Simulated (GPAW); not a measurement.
Consider Ag2O3 (Pn-3m).

```
Ag O
1.0
     4.90400    0.00000    0.00000
     0.00000    4.90400    0.00000
     0.00000    0.00000    4.90400
Ag O
4 6
Direct
  0.75000 0.25000 0.75000
  0.75000 0.75000 0.25000
  0.25000 0.75000 0.75000
  0.25000 0.25000 0.25000
  0.00000 0.00000 0.50000
  0.00000 0.50000 0.50000
  0.50000 0.50000 0.00000
  0.00000 0.50000 0.00000
  0.50000 0.00000 0.50000
  0.50000 0.00000 0.00000
```

Absorber: atom 1, with 6 O at 2.12 Å (6-fold, site symmetry -3m). Method: GPAW, RPBE, excited-electron core hole (neutral cell), 10-atom cell with 4.9 Å between holes, 5×5×5 k points, dipole transitions, Gaussian full width 2.4 eV up to 4 eV, rising linearly to 3.5 eV at 25 eV.

Q: Where do the maxima of the Ag L₃ edge fall?

Main maxima up to 30 eV above the zero (height): 0.2 eV (1.67), 4.8 eV (0.63), 9.0 eV (0.96), 19.0 eV (2.62) and 26.0 eV (1.88). At an L edge the dipole rule selects empty d (and weakly s) states on the absorber. 

The Ag L₃ spectrum (energy from the lowest empty level; intensity scaled to a mean of 1 over the first 20 eV):

```
E (eV)  intensity
  -2.0       0.17
  -1.4       0.50
  -0.8       1.04
  -0.2       1.55
   0.4       1.64
   1.0       1.25
   1.6       0.70
   2.2       0.36
   2.8       0.29
   3.4       0.40
   4.0       0.55
   4.6       0.63
   5.2       0.60
   5.8       0.52
   6.4       0.48
   7.0       0.56
   7.6       0.72
   8.2       0.87
   8.8       0.95
   9.4       0.93
  10.0       0.84
  10.6       0.72
  11.2       0.62
  11.8       0.56
  12.4       0.55
  13.0       0.57
  13.6       0.60
  14.2       0.66
  14.8       0.77
  15.4       0.96
  16.0       1.24
  16.6       1.58
  17.2       1.94
  17.8       2.27
  18.4       2.52
  19.0       2.62
  19.6       2.54
  20.2       2.30
  20.8       1.99
  21.4       1.71
  22.0       1.55
  22.6       1.51
  23.2       1.56
  23.8       1.65
  24.4       1.75
  25.0       1.82
  25.6       1.87
  26.2       1.88
  26.8       1.85
  27.4       1.78
  28.0       1.72
  28.6       1.71
  29.2       1.77
  29.8       1.91
  30.4       2.12
  31.0       2.36
  31.6       2.60
```

Only the L₃ part is meant: spin–orbit coupling of the core level isn't computed and the L₂ copy isn't added. The script folds with a Gaussian, whereas the core hole's own line is a Lorentzian, so the onset is too steep and the first peak too high. The unit cell's mesh shows no gap over 0.35 eV. That is right for a metallic compound; for a small-gap or correlated insulator it would be the fault of the functional or of the assumed magnetic order, and the hole would be screened too well. The holes are only 4.9 Å apart, so the shape is probably not converged with cell size; no larger cell was run here. Lifetime broadening is put in by hand, and intensities beyond about 20 eV depend on it and on the partial waves. The structure is a published determination, not relaxed.

Wall times of the underlying runs (GPAW, RPBE, Ag2O3, 10 atoms, k-mesh 5×5×5, cutoff 500 eV), all on 2 MPI ranks of Arm Neoverse V2, shared host:

| run | spectrum's k-mesh | empty bands | core hole | wall time |
| --- | --- | --- | --- | --- |
| SCF | – | – | – | 60 s |
| core-level spectrum | 5×5×5 | 73 | XCH | 2 min |

[Banner, clock and machine lines of the logs are left out without a mark of their own.]

[Logs are printed without paths, hosts, clocks, repeated set-up lines and the standing remarks that a program may print on its own settings, such as how far it seeks lower states.]

[Hosts, paths, dates, database ids (printed as entryN), source tags and the programs' standing remarks are cut or masked in the printed files.]

[Lists of maxima count a maximum above −3 eV only where it reaches 4 % of the highest in the window and stands out from its surroundings by 2 % of it (1.5 % where it reaches 55 %); shoulders and weaker maxima are passed over, and of the rest the first, up to two pre-edge ones and the few strongest are named.]
